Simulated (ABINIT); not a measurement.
An input for ABINIT 10.8.3 (SnS (Pnma)):

```
acell 3*1.0 Angstrom
rprim 
  11.200000000000 0.000000000000 0.000000000000
  0.000000000000 3.987000000000 0.000000000000
  0.000000000000 0.000000000000 4.334000000000
ntypat 2
znucl 50 16
natom 8
typat 1 1 1 1 2 2 2 2
xred 
  0.119400000000 0.250000000000 0.119800000000
  0.380600000000 0.750000000000 0.619800000000
  0.619400000000 0.250000000000 0.380200000000
  0.880600000000 0.750000000000 0.880200000000
  0.850800000000 0.250000000000 0.479300000000
  0.649200000000 0.750000000000 0.979300000000
  0.350800000000 0.250000000000 0.020700000000
  0.149200000000 0.750000000000 0.520700000000
pp_dirpath "pseudos"
pseudos "Sn.upf, S.upf"
ecut 38
ngkpt 1 2 2
nshiftk 1
shiftk 0 0 0
kptopt 1
chksymbreak 0
istwfk *1
occopt 1
irdwfk 1
optdriver 4
nband 182
gwcalctyp 0
ecutsigx 38
symsigma 1
nkptgw 4
kptgw 
  0.0000000000 0.0000000000 0.5000000000
  0.0000000000 0.0000000000 0.0000000000
  0.0000000000 0.5000000000 0.0000000000
  0.0000000000 0.5000000000 0.5000000000
bdgw 
  55 58
  55 58
  55 58
  55 58
ecuteps 7.4
irdscr 1
ppmodel 1
indata_prefix "in"
outdata_prefix "out"
tmpdata_prefix "tmp"
```

```sh
OMP_NUM_THREADS=1 mpirun -n 4 abinit run.abi > log
```

Question: Estimate wall time and host memory on 4 MPI ranks of Arm Neoverse V2, shared host.

It took 3 min; on shared hardware allow 90 s to 6 min. Peak host memory was 3.5 GiB.

[Paths, hosts, dates, memory and timing lines, banners, echoed tables and standing remarks are left out of the program output.]

[Logs are printed without paths, hosts, clocks, repeated set-up lines and the standing remarks that a program may print on its own settings, such as how far it seeks lower states.]

[Runs of the session that timed out or met a known fault of the program may be left out.]

[Hosts, paths, dates, database ids (printed as entryN), source tags and the programs' standing remarks are cut or masked in the printed files.]

[G0W0 gaps are taken among the corrected bands and points alone; a level outside them can change the order at an edge.]

[Where the unnamed code stands beside ABINIT at settings called matched, ABINIT's density can come from a denser mesh and the files from another edition; pairs whose starting gaps differed by over 0.03 eV were left out, so agreement reads better than it is.]
